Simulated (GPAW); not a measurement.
Records of electronic-structure calculations.

## SnTe (Fm-3m): one start, several treatments of the self-energy

It takes space group Fm-3m (No. 225, cubic). Conventional cell: a = 6.302 Å, b = 6.302 Å, c = 6.302 Å, α = 90.00°, β = 90.00°, γ = 90.00°. Nearest to Sn lie 6 Te at 3.15 Å. Te has 6 Sn at 3.15 Å nearest. Farther neighbours and most contacts between anions are not listed.

- method: DFT, PBE, plane waves, PAW (and 3 further levels or steps)
- program: GPAW 26.7.0
- settings of one run: cutoff 450 eV, GPAW PAW setups 1.2.1 data release, 4×4×4 k-mesh, nbands 748
- cost: 6 runs, 62 min in all on 4 MPI ranks of Arm Neoverse V1, shared host (the runs of this entry)
- notes: The database entry behind the starting cell differs from later determinations by our own check (about 0.3 % short). The cell and positions come from the Crystallography Open Database and are kept as given unless a step says otherwise. Limits: no spin-orbit coupling. Bands and cutoff are finite, so the gap is not at the basis limit. The miss can reach some tenths of an eV and take either sign; the mesh is an error of its own. The program warns of a poor linear fit in the extrapolation of some level, so the extrapolated values are rough. The 4×4×4 mesh is coarse for this cell, which bears on the long-range parts of exchange and screening. With atoms this heavy and so narrow a gap, spin-orbit coupling can invert the bands. These scalar-relativistic gaps are then model values, not to be set against experiment, and a spin-orbit change taken from DFT can’t simply be added.
- G0W0, Godby-Needs plasmon pole: 0.194 eV
- one-shot HSE06: 0.038 eV
- G0W0, extrapolated in the cutoff: 0.162 eV
- one-shot Hartree-Fock: 1.477 eV
- G0W0, full frequency, Hilbert transform: 0.157 eV
- known limits: not at the basis limit; model gap, bands may invert with spin-orbit coupling; no spin-orbit coupling; coarse k mesh

One-shot HSE06: −0.156 eV against G0W0, Godby-Needs plasmon pole. G0W0, extrapolated in the cutoff: −0.032 eV against G0W0, Godby-Needs plasmon pole, at other bands or cutoff, so not like for like.

[Runs of the session that timed out or met a known fault of the program may be left out.]

[Hosts, paths, dates, database ids (printed as entryN), source tags and the programs' standing remarks are cut or masked in the printed files.]
